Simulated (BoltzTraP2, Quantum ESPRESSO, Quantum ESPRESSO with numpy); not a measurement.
# AlP: |S| of electrons against n = N_ionised, fitted and tested on a withheld row

The database entry behind the starting cell differs from later determinations by our own check (0.1 to 0.3 % short, probably kX units), so it need not match the best structure at ambient conditions.

System: AlP, 1 Al and 1 P in the cell, space group F-43m. Cell as run: a = 3.854, b = 3.854, c = 3.854 Å, angles 60.0, 60.0, 60.0°, 2 atoms. From the study “AlP: polar coupling, polarons and model mobilities”.

Method: DFT PBEsol, scalar-relativistic, plane waves, PseudoDojo norm-conserving pseudopotentials (Quantum ESPRESSO 7.5). Settings shared by all rows: cutoff 44 Ry, fixed occupations. The relaxation-time mobilities include in-scattering, computed again from the inputs after a first pass without it. The continuum model cannot tell whether a carrier traps itself on a few atoms, as holes do in many halides and oxides. Two models stand side by side: the polaron model dresses the carrier and counts polar modes alone, while the relaxation-time model keeps the bare mass and adds acoustic and impurity scattering, so their mobilities need not agree. Hellwarth's formula also reads low where kT is well under the phonon energy, by about 3kT/2ħω. These are closed-form models on parabolic, isotropic bands, good for trends.

Parabolic valleys; elastic rates added, polar scattering with in-scattering (Rode's ladder).

The table, with one value held back:

```tsv
n = N_ionised (cm⁻³)	|S| of electrons (μV/K)
1.000e15	998
1.000e16	?
1.000e17	617
1.000e18	442
1.000e19	260
1.000e20	102
```

Fit the rows given and predict the |S| of electrons at n = N_ionised = 1.000e16 cm⁻³.

**Law.** For a non-degenerate semiconductor the Seebeck coefficient moves by (k/e) ln 10 = 198 μV/K for each decade of carriers, a straight line in log10 n. Only rows with |S| over 200 μV/K (a picked bound, near the onset of degeneracy) and past any maximum of |S| are used. In symbols, S = c0 + c1 log10 n, with |S| of electrons in μV/K.

**Fit.** Least squares on 4 rows: the means are 17.25 for log10 n and 579.25 for the value; the sums about the means are Sxx = 8.75 and Sxy = -1613.25. So c1 = Sxy/Sxx = -184.37 and c0 = 579.25 − c1 × 17.25 = 3759.66.

```tsv
n = N_ionised (cm⁻³)	log10 n	computed	fit	computed − fit
1.000e15	15	998	994.1	3.9
1.000e17	17	617	625.4	-8.4
1.000e18	18	442	441.0	1.0
1.000e19	19	260	256.6	3.4
```

The slope is -184 μV/K a decade, 93 % of the non-degenerate 198.

**Prediction.** At n = N_ionised = 1.000e16 cm⁻³, log10 n = 16, so the law predicts 809.7 μV/K. The computed value is 803 μV/K, 6.7 below the prediction (0.8 % of it). The row lies between fitted rows, so this is an interpolation. The miss is 1.4 times the rms residual of the fit, 4.9.

Wall times in the study that this comes from, which may hold more runs than are used here (PBEsol, AlP, 2 atoms), on shared hosts:

| program | run | k-mesh | cutoff | dense mesh | hardware | runs | wall time |
| --- | --- | --- | --- | --- | --- | --- | --- |
| Quantum ESPRESSO's pw.x | SCF | 6×6×6 | 44 Ry | – | 8 MPI ranks of Arm Neoverse V2 | 1 | 1.1 s |
| Quantum ESPRESSO's pw.x | SCF | 8×8×8 | 44 Ry | – | 8 MPI ranks of Arm Neoverse V2 | 5 | 1.3 to 1.7 s each |
| Quantum ESPRESSO's pw.x | states at fixed density | 20×20×20 | 44 Ry | 20×20×20 | 8 MPI ranks of Arm Neoverse V2 | 1 | 5.5 s |
| Quantum ESPRESSO's pw.x | bands at fixed density | – | 44 Ry | – | 8 MPI ranks of Arm Neoverse V2 | 7 | 0.87 to 2.9 s each |
| BoltzTraP2 | BoltzTraP2 interpolation and integration | – | – | 20×20×20 | 8 threads of Arm Neoverse V2 | 1 | 4.7 s |
| Quantum ESPRESSO's pw.x | relaxation of atoms | 8×8×8 | 44 Ry | – | 8 MPI ranks of Arm Neoverse V2 | 2 | 4 to 4.3 s each |
| Quantum ESPRESSO's ph.x | phonons by linear response | 8×8×8 | 44 Ry | – | 8 MPI ranks of Arm Neoverse V2 | 1 | 6.4 s |
| Quantum ESPRESSO's dynmat.x | zone-centre modes, IR and Raman | 8×8×8 | 44 Ry | – | 1 thread of Arm Neoverse V2 | 2 | 0.45 s each |

Each time is that of one step. Some steps read the files of earlier runs, which need not all be listed here.

[Launcher and loader lines and one remark on files are left out of these logs.]

[Logs are printed without paths, hosts, clocks, repeated set-up lines and the standing remarks that a program may print on its own settings, such as how far it seeks lower states.]

[Hosts, paths, dates, database ids (printed as entryN), source tags and the programs' standing remarks are cut or masked in the printed files.]
